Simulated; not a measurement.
## CsNdS2 (R-3m): how robust is the cRPA U?

Wanted: the sensitivity and cost of U and J for CsNdS2 (R-3m).

Program: an electronic-structure code. Level of theory: constrained RPA on LDA, plane waves, PAW. Results are calculated unless marked as measured.

## 1. Starting point

It takes space group R-3m (No. 166, trigonal). Conventional cell: a = 4.232 Å, b = 4.232 Å, c = 24.343 Å, α = 90.00°, β = 90.00°, γ = 120.00°. Nearest to Cs lie 6 S at 3.52 Å. Nd has 6 S at 2.88 Å nearest. S has 3 Nd at 2.88 Å and 3 Cs at 3.52 Å nearest. Farther neighbours and most contacts between anions are not listed.

The cell and positions are those that the Materials Project relaxed with its own functionals (PBE, PBE+U or r2SCAN), kept fixed. The program's search for lower electronic states was switched off, so nothing shows that the state found is the lowest. Spin-orbit coupling is left out unless a step names it. The default PAW set here is soft_2. Its files were made with PBE.

## 2. Base: Nd f, bands v2 to c5, 4×4×4 mesh, medium accuracy

Constrained RPA screens the interaction with every transition except those inside the target bands, which a later many-body model would treat itself.

input.yaml reads:

```yaml
crystal:
  lattice:
    - [-6.679785, -3.68724486, 3.68724486]
    - [-3.68724486, -6.679785, 3.68724486]
    - [-3.68724486, -3.68724486, 6.679785]
  atoms:
    - { symbol: Cs, position: [0.0, 0.0, 0.0] }
    - { symbol: Nd, position: [0.5, 0.5, 0.5] }
    - { symbol: S, position: [0.77102832, 0.77102832, 0.77102832] }
    - { symbol: S, position: [0.22897168, 0.22897168, 0.22897168] }
kpoints:
  mp_grid: { grid: [6, 6, 6] }
hamiltonian:
  xc: lda
scf:
  occupations: { method: gaussian, width: 0.08 }
  n_extra_bands: 21
  max_iter: 150
  lower_state_search: "off"
output:
  crpa:
    kmesh: [4, 4, 4]
    target_bands: [v2, c5]
    projections: [{ species: Nd, l: f, shell: 4 }]
  local_orbitals:
    kmesh: [8, 8, 8]
    orbitals: [{ species: Nd, l: f, shell: 4 }]
    window: { bands: [v2, c5] }
    seedname: lo
```

The run is started by

```console
$ dft run input.yaml --threads 4 --pin off --max-ram 9216MiB --backend cpu --events-out ev --progress --plain --runs-dir out
```

Numbers of over 12 decimals in the logs are rounded to 6 here.

Output:

```text
Nd: projections on atomic orbitals take those of the free atom [Kr 4d10] 4f4 5s2 5p6 5d0 6s2, of charge +0.00 (hamiltonian.pseudopotentials.projection_atoms); the dataset's partial waves leave at most 1.1e-3 of an orbital's norm unspanned inside its sphere
scf.n_extra_bands = 21 over 18 filled bands (N_el = 35.0): the run solves 39 bands
Engine: dft, aarch64-unknown-linux-gnu
Pseudopotentials: kind: paw
Pseudopotential: Cs, paw, valence charge 9, recommended cutoff 420 eV (normal), Cs.paw
Pseudopotential: Nd, paw, valence charge 14, recommended cutoff 420 eV (normal), Nd.paw
Pseudopotential: S, paw, valence charge 6, recommended cutoff 420 eV (normal), S.paw
Functional definition: SPW92
  exchange = slater_x
  correlation = pw_c
Crystal: 4 atoms, lattice volume = 125.860 Å³
Basis set: ecut = 420 eV, 2439 PW (Γ)
Bands: 39, of which v1, the nominal top of the filled ones, is band 18 counted from 1 (17 counted from 0)
Symmetry: 12 space group operations
Space group: R-3m (ITA 166), of the structure as read, at distance tolerance 5.0e-5 Å
k-points: 32 of 216
Non-local potential: Cs, projectors of the file, l = 0: 3, l = 1: 2, l = 2: 2, l = 3: 2
Non-local potential: Nd, projectors of the file, l = 0: 3, l = 1: 2, l = 2: 2, l = 3: 3
Non-local potential: S, projectors of the file, l = 0: 2, l = 1: 2, l = 2: 2
PAW form: soft (Blöchl's): semilocal exchange-correlation on the pseudo side does not see the compensation charge
PAW frozen core: Cs, regenerated for the run's functional, and the local potential with it (the file was generated under x = pbe(κ = 0.804, μ = 0.219515), c = pbe(β = 0.066725))
PAW frozen core: Nd, regenerated for the run's functional, and the local potential with it (the file was generated under x = pbe(κ = 0.804, μ = 0.219515), c = pbe(β = 0.066725))
PAW frozen core: S, regenerated for the run's functional, and the local potential with it (the file was generated under x = pbe(κ = 0.804, μ = 0.219515), c = pbe(β = 0.066725))
PAW one-centre angular grid: Cs, 194 points (default); XC on 64 Gauss nodes
PAW one-centre angular grid: Nd, 590 points (default); XC on 64 Gauss nodes
PAW one-centre angular grid: S, 110 points (default); XC on 64 Gauss nodes
Initial density: superposition of atomic densities (neutral atoms: chi_scale 0, normalization atom), corrected by the library's trained network
Initial wavefunctions: pseudopotential atomic-orbital guess
Functional: x = slater, c = lda
SCF iter   1: F=—  HF=-14393.312430 eV  |F-HF|=—  |Δ(HF+E_count)|=         —  Δρ=1.04e-2  dr2=1.79e-1  ethr=1.77e-3  ⟨swp⟩=5.5  Hψ=5852  notcnv=0  defer=187
preconditioner: auto → LDOS  [metal: Δε(μ)=0.000 eV  Ē_g=12.148 eV  σ=0.080 eV  W_gap=0.00  n_scr=28 (ndim 8)  ℏωp=18.4 eV  f_vac=0.018  D(μ)=49.51/eV (n_scr^D=1268)  β→1.0]
[...]
SCF 1 converged in 14 iterations: F = -14393.285658 eV  dr2 = 3.75e-9
[...]
NSCF: frozen V_eff on 68 k-points
NSCF: frozen V_eff on 13 k-points
[...]
cRPA screening: q 1/64
cRPA screening: q 2/64
cRPA screening: q 8/64 (q-point 3)
cRPA screening: q 11/64 (q-point 6)
cRPA screening: q 17/64 (q-point 7)
cRPA screening: q 29/64 (q-point 8)
cRPA screening: q 35/64 (q-point 11)
cRPA screening: q 38/64 (q-point 22)
cRPA screening: q 40/64 (q-point 23)
cRPA screening: q 46/64 (q-point 24)
cRPA screening: q 52/64 (q-point 27)
cRPA screening: q 58/64 (q-point 28)
cRPA screening: q 64/64 (q-point 43)
SCF converged after 14 iterations
Free energy (F): -14393.285658 eV
Harris-Foulkes:  -14393.285658 eV  (|F-HF|=1.26e-9)
Internal energy: -14393.124693 eV  (E = F + TS)
E sigma→0 (E₀):  -14393.205175 eV
Entropy (-TS):   -0.160964 eV (-40.241 meV/atom)
Fermi energy:    7.309966 eV
--- Per-component energies (eV) ---
  E_band       = -107.420824
  E_kinetic    = 717.861766
  E_local      = -1663.527897  (includes V_loc(G=0)·N_el)
  E_nonlocal   = 140.089686
  E_hartree    = 652.327129
  E_xc         = -589.538683
  E_vxc        = -546.010127  (∫ρ·V_xc dr)
  E_paw        = -11655.205043  (= ΣΔE_a)
  E_vpaw       = -60.488399  (= ΣTr[D̂ρ^β])
  E_aug_tail   = 0.000002  (compensation charges beyond the density's cutoff)
  E_ewald      = -1996.420014
  E_core_change = 1.288361  (= ΣΔE_core)
  E_smearing   = -0.160964  (= −TS)
  E_closure    = -0.000000  (closes the sum)
  Σ components = -14393.285658   (vs F -14393.285658, Δ=0.00e0)
--- Band table (eV; the first three rows and the last of 32) ---
  k-point 0: bands = [... 14 lower, 5.5434, 5.5434, 7.2998, 7.3547, 7.3547, 7.4368, 7.7545, 7.7775, ... 17 higher]
  k-point 1: bands = [... 14 lower, 5.4171, 5.4218, 7.3083, 7.3498, 7.3522, 7.4164, 7.5241, 7.6475, ... 17 higher]
  k-point 2: bands = [... 14 lower, 5.2325, 5.3069, 7.3049, 7.3140, 7.3464, 7.3734, 7.3903, 7.5065, ... 17 higher]
  k-point 31: bands = [... 14 lower, 5.4721, 5.4721, 7.2827, 7.3529, 7.3529, 7.4368, 7.5921, 7.7420, ... 17 higher]
--- cRPA (band scheme, projected local orbitals): target bands 17..23 (1-based), 7 Wannier function(s), 4×4×4 mesh, 46 bands' worth read of 51 solved, ecut_chi 136.0 eV, v(q+G=0) probe_charge, pair densities all_electron ---
  χ-basis size per q: N_G = 423..460
  window electrons = 3.0000, filled by tetrahedron_uncorrected; constrained ε̄⁻¹(q = 0, 0) head = 0.196666; min gauge Gram eig = 0.7764
  Kanamori averages over each shell's own Wannier functions (sites counted from 0, functions from 1):
    Site 1, 4F, 7 of 7 f orbitals (Wannier functions 1, 2, 3, 4, 5, 6, 7; wannier90's mr 1, 2, 3, 4, 5, 6, 7):
      screened: U = 4.3023 eV, U' = 3.2443 eV, J = 0.5108 eV
      screened f-shell averages: U_bar = F0 = 3.3955 eV, J_bar = 0.6619 eV
      screened, to within: U = 7.3e-3 eV, U' = 7.3e-3 eV, J = 8.2e-4 eV
      screened f-shell averages, to within: U_bar = 5.8e-3 eV, J_bar = 1.1e-3 eV
      bare: V = 24.6690 eV, V' = 23.2455 eV, J = 0.6616 eV
      bare f-shell averages: V_bar = F0 = 23.4488 eV, J_bar = 0.8650 eV
  Hermiticity witness max|P − P†| over intra, direct and exchange elements: 2.13e-14 eV (screened), 7.11e-15 eV (bare)
  Reality witness max|Im| over intra, direct and exchange elements: 2.57e-13 eV (screened), 2.51e-17 eV (bare)
```

The job ended after 14 min (4 threads of Arm Neoverse V1, shared host; peak memory 1.5 GiB).

Numbers from this step:

```
U                                                 : 4.302 eV
U prime (inter-orbital)                           : 3.244 eV
J                                                 : 0.5108 eV
bare V                                            : 24.67 eV
bare J                                            : 0.6616 eV
stated bound on U                                 : 0.007211 eV
U over bare V                                     : 0.1744
electrons in the window                           : 3.000
head of the constrained inverse dielectric matrix : 0.1967
least eigenvalue of the projection's overlap      : 0.7764
target functions                                  : 7
bands in the sums                                 : 46
r.m.s. miss of the model bands                    : 0.001428 eV
width of the target bands                         : 0.4948 eV
weight of the projected orbitals in the window    : 0.9432
```

On the Nd f shell, screening brings the on-site interaction from 24.7 eV down to U = 4.30 eV.

## 3. Changed: 2×2×2 mesh

input.yaml: that of step 2 with these lines changed.

```diff
@@ -21,9 +21,4 @@
   crpa:
-    kmesh: [4, 4, 4]
+    kmesh: [2, 2, 2]
     target_bands: [v2, c5]
     projections: [{ species: Nd, l: f, shell: 4 }]
-  local_orbitals:
-    kmesh: [8, 8, 8]
-    orbitals: [{ species: Nd, l: f, shell: 4 }]
-    window: { bands: [v2, c5] }
-    seedname: lo
```

Output:

```text
[...]
Crystal: 4 atoms, lattice volume = 125.860 Å³
Basis set: ecut = 420 eV, 2439 PW (Γ)
Bands: 39, of which v1, the nominal top of the filled ones, is band 18 counted from 1 (17 counted from 0)
[... 1 set-up line as in the run before ...]
[...]
k-points: 32 of 216
[...]
SCF iter   1: F=—  HF=-14393.312430 eV  |F-HF|=—  |Δ(HF+E_count)|=         —  Δρ=1.04e-2  dr2=1.79e-1  ethr=1.77e-3  ⟨swp⟩=5.5  Hψ=5852  notcnv=0  defer=187
[...]
SCF iter  14: F=-14393.285658 eV  HF=-14393.285658 eV  |F-HF|=1.26e-9  |Δ(HF+E_count)|=   2.74e-8  Δρ=1.70e-6  dr2=3.75e-9  ethr=2.86e-10  ⟨swp⟩=10.0  Hψ=5586  notcnv=0
SCF 1 converged in 14 iterations: F = -14393.285658 eV  dr2 = 3.75e-9
[...]
NSCF: frozen V_eff on 4 k-points
[...]
cRPA screening: q 1/8
cRPA screening: q 2/8
cRPA screening: q 5/8 (q-point 4)
cRPA screening: q 8/8
SCF converged after 14 iterations
Free energy (F): -14393.285658 eV
[...]
Internal energy: -14393.124693 eV  (E = F + TS)
E sigma→0 (E₀):  -14393.205175 eV
Entropy (-TS):   -0.160964 eV (-40.241 meV/atom)
Fermi energy:    7.309966 eV
[...]
--- Band table (eV; the first three rows and the last of 32) ---
  k-point 0: bands = [... 14 lower, 5.5434, 5.5434, 7.2998, 7.3547, 7.3547, 7.4368, 7.7545, 7.7775, ... 17 higher]
  k-point 1: bands = [... 14 lower, 5.4171, 5.4218, 7.3083, 7.3498, 7.3522, 7.4164, 7.5241, 7.6475, ... 17 higher]
  k-point 2: bands = [... 14 lower, 5.2325, 5.3069, 7.3049, 7.3140, 7.3464, 7.3734, 7.3903, 7.5065, ... 17 higher]
  k-point 31: bands = [... 14 lower, 5.4721, 5.4721, 7.2827, 7.3529, 7.3529, 7.4368, 7.5921, 7.7420, ... 17 higher]
[...]
χ-basis size per q: N_G = 423..448
[...]
screened: U = 4.3624 eV, U' = 3.3051 eV, J = 0.5087 eV
      screened f-shell averages: U_bar = F0 = 3.4562 eV, J_bar = 0.6597 eV
      screened, to within: U = 6.4e-3 eV, U' = 6.4e-3 eV, J = 8.1e-4 eV
      screened f-shell averages, to within: U_bar = 5.0e-3 eV, J_bar = 1.1e-3 eV
      bare: V = 24.7906 eV, V' = 23.3611 eV, J = 0.6640 eV
      bare f-shell averages: V_bar = F0 = 23.5653 eV, J_bar = 0.8682 eV
[...]
```

Run time: 56 s. Hardware: 4 threads; peak memory 1.3 GiB; 3.6 min of CPU time.

This step gave:

| Item | Value |
| --- | --- |
| U | 4.362 eV |
| U prime (inter-orbital) | 3.305 eV |
| J | 0.5087 eV |
| bare V | 24.79 eV |
| bare J | 0.6640 eV |
| stated bound on U | 0.006339 eV |
| U over bare V | 0.1760 |
| electrons in the window | 3.000 |
| head of the constrained inverse dielectric matrix | 0.1837 |
| least eigenvalue of the projection's overlap | 0.7764 |
| target functions | 7 |
| bands in the sums | 46 |
| width of the target bands | 0.4948 eV |
| weight of the projected orbitals in the window | 0.9432 |

On the Nd f shell, screening brings the on-site interaction from 24.8 eV down to U = 4.36 eV.

## 4. Changed: accuracy low

input.yaml: that of step 3 with these lines changed.

```diff
@@ -21,4 +21,5 @@
   crpa:
-    kmesh: [2, 2, 2]
+    kmesh: [4, 4, 4]
     target_bands: [v2, c5]
     projections: [{ species: Nd, l: f, shell: 4 }]
+    accuracy: low
```

Output:

```text
[...]
Crystal: 4 atoms, lattice volume = 125.860 Å³
Basis set: ecut = 420 eV, 2439 PW (Γ)
Bands: 39, of which v1, the nominal top of the filled ones, is band 18 counted from 1 (17 counted from 0)
[... 1 set-up line as in the run before ...]
[...]
k-points: 32 of 216
[...]
χ-basis size per q: N_G = 423..460
[...]
screened: U = 4.2929 eV, U' = 3.2358 eV, J = 0.5103 eV
      screened f-shell averages: U_bar = F0 = 3.3868 eV, J_bar = 0.6613 eV
      screened, to within: U = 5.9e-2 eV, U' = 5.9e-2 eV, J = 7.2e-3 eV
      screened f-shell averages, to within: U_bar = 4.6e-2 eV, J_bar = 9.3e-3 eV
      bare: V = 24.6690 eV, V' = 23.2455 eV, J = 0.6616 eV
      bare f-shell averages: V_bar = F0 = 23.4488 eV, J_bar = 0.8650 eV
[...]
[key lines of the parts left out:]
SCF converged after 14 iterations
Free energy (F): -14393.285658 eV
Fermi energy:    7.309966 eV
```

It took 9.4 min on 4 threads; peak memory 1.4 GiB.

Numbers from this step:

- U: 4.293 eV
- U prime (inter-orbital): 3.236 eV
- J: 0.5103 eV
- bare V: 24.67 eV
- bare J: 0.6616 eV
- stated bound on U: 0.05840 eV
- U over bare V: 0.1740
- electrons in the window: 3.000
- head of the constrained inverse dielectric matrix: 0.1964
- least eigenvalue of the projection's overlap: 0.7764
- target functions: 7
- bands in the sums: 46
- width of the target bands: 0.4948 eV
- weight of the projected orbitals in the window: 0.9432

On the Nd f shell, screening brings the on-site interaction from 24.7 eV down to U = 4.29 eV.

## 5. Changed: sums over states on smooth products

input.yaml: that of step 4 with these lines changed.

```diff
@@ -24,2 +24,5 @@
     projections: [{ species: Nd, l: f, shell: 4 }]
-    accuracy: low
+    accuracy: sum_over_states
+    pair_densities: pseudo
+    n_empty_bands: 36
+    ecut_chi: 136
```

Output:

```text
[...]
Crystal: 4 atoms, lattice volume = 125.860 Å³
Basis set: ecut = 420 eV, 2439 PW (Γ)
Bands: 39, of which v1, the nominal top of the filled ones, is band 18 counted from 1 (17 counted from 0)
[... 1 set-up line as in the run before ...]
[...]
k-points: 32 of 216
[...]
χ-basis size per q: N_G = 423..460
[...]
U and J over all bands: no bound (output.crpa.accuracy: sum_over_states); those below are of the sums over the bands read on the sphere of ecut_chi alone
[...]
screened: U = 5.2128 eV, U' = 3.8889 eV, J = 0.6248 eV
      screened f-shell averages: U_bar = F0 = 4.0780 eV, J_bar = 0.8140 eV
      bare: V = 24.6690 eV, V' = 23.2455 eV, J = 0.6616 eV
      bare f-shell averages: V_bar = F0 = 23.4488 eV, J_bar = 0.8650 eV
[...]
[key lines of the parts left out:]
SCF converged after 14 iterations
Free energy (F): -14393.285658 eV
Fermi energy:    7.309966 eV
```

Wall time 38 s (4 threads); peak memory 0.71 GiB.

This variant gives U = 5.21 eV against 4.30 eV. It is a finite sum over empty states with no bound on its error and stays out of the table below.

## 6. Changed: a window that cuts the target bands

input.yaml: that of step 5 with these lines changed.

```diff
@@ -22,7 +22,3 @@
     kmesh: [4, 4, 4]
-    target_bands: [v2, c5]
+    target_bands: [v1, c6]
     projections: [{ species: Nd, l: f, shell: 4 }]
-    accuracy: sum_over_states
-    pair_densities: pseudo
-    n_empty_bands: 36
-    ecut_chi: 136
```

Output:

```text
Nd: projections on atomic orbitals take those of the free atom [Kr 4d10] 4f4 5s2 5p6 5d0 6s2, of charge +0.00 (hamiltonian.pseudopotentials.projection_atoms); the dataset's partial waves leave at most 1.1e-3 of an orbital's norm unspanned inside its sphere
scf.n_extra_bands = 21 over 18 filled bands (N_el = 35.0): the run solves 39 bands
[... 2 set-up lines as in the run before ...]
[...]
k-point 2: bands = [... 14 lower, 5.2325, 5.3069, 7.3049, 7.3140, 7.3464, 7.3734, 7.3903, 7.5065, ... 17 higher]
  k-point 31: bands = [... 14 lower, 5.4721, 5.4721, 7.2827, 7.3529, 7.3529, 7.4368, 7.5921, 7.7420, ... 17 higher]
Error: cRPA refused: cRPA: at k-index 0 (counted from 0) a combination of the orbitals of output.crpa.projections has almost no weight in output.crpa.target_bands (least eigenvalue of their Gram matrix 1.22e-16, under 1e-3); select orbitals that those bands are made of
[key lines of the parts left out:]
SCF converged after 14 iterations
Free energy (F): -14393.285658 eV
Fermi energy:    7.309966 eV
```

It took 5.3 s on 4 threads; peak memory 0.64 GiB.

The self-consistent loop converged; the step after it was not made. The program's words: cRPA refused: cRPA: at k-index 0 (counted from 0) a combination of the orbitals of output.crpa.projections has almost no weight in output.crpa.target_bands (least eigenvalue of their Gram matrix 1.22e-16, under 1e-3); select orbitals that those bands are made of

The fault put into this input: a window that cuts the target bands.

## 7. Side by side

Times are wall times on 4 threads of Arm Neoverse V1, shared host, good to a factor of about two.

```
          run  bare V (eV)  U (eV)  J (eV)  bound on U (eV)  width (eV)     time
target window        24.67   4.302   0.511           0.0072        0.49   14 min
   2×2×2 mesh        24.79   4.362   0.509           0.0063        0.49     56 s
 accuracy low        24.67   4.293   0.510           0.0584        0.49  9.4 min
```

## 8. Outcome

```
target window : U 4.30 eV, J 0.51 eV
2×2×2 mesh    : U 4.36 eV, J 0.51 eV
accuracy low  : U 4.29 eV, J 0.51 eV
```

**Reading.** 2×2×2 mesh moves U by +0.06 eV at 0.067 times the time. Accuracy low moves U by −0.01 eV (within the solver's bounds, for the mean over orbitals). The printed bound covers the solver alone, not the mesh, and no denser mesh than the base was run. The parent state is non-magnetic and the interaction static (zero frequency); U depends on the window and the orbitals, so it belongs to this model alone.

[Paths, hosts, dates, memory and timing lines, banners, echoed tables and standing remarks are left out of the program output.]

[Logs are printed without paths, hosts, clocks, repeated set-up lines and the standing remarks that a program may print on its own settings, such as how far it seeks lower states.]

[Runs of the session that timed out or met a known fault of the program may be left out.]

[Hosts, paths, dates, database ids (printed as entryN), source tags and the programs' standing remarks are cut or masked in the printed files.]
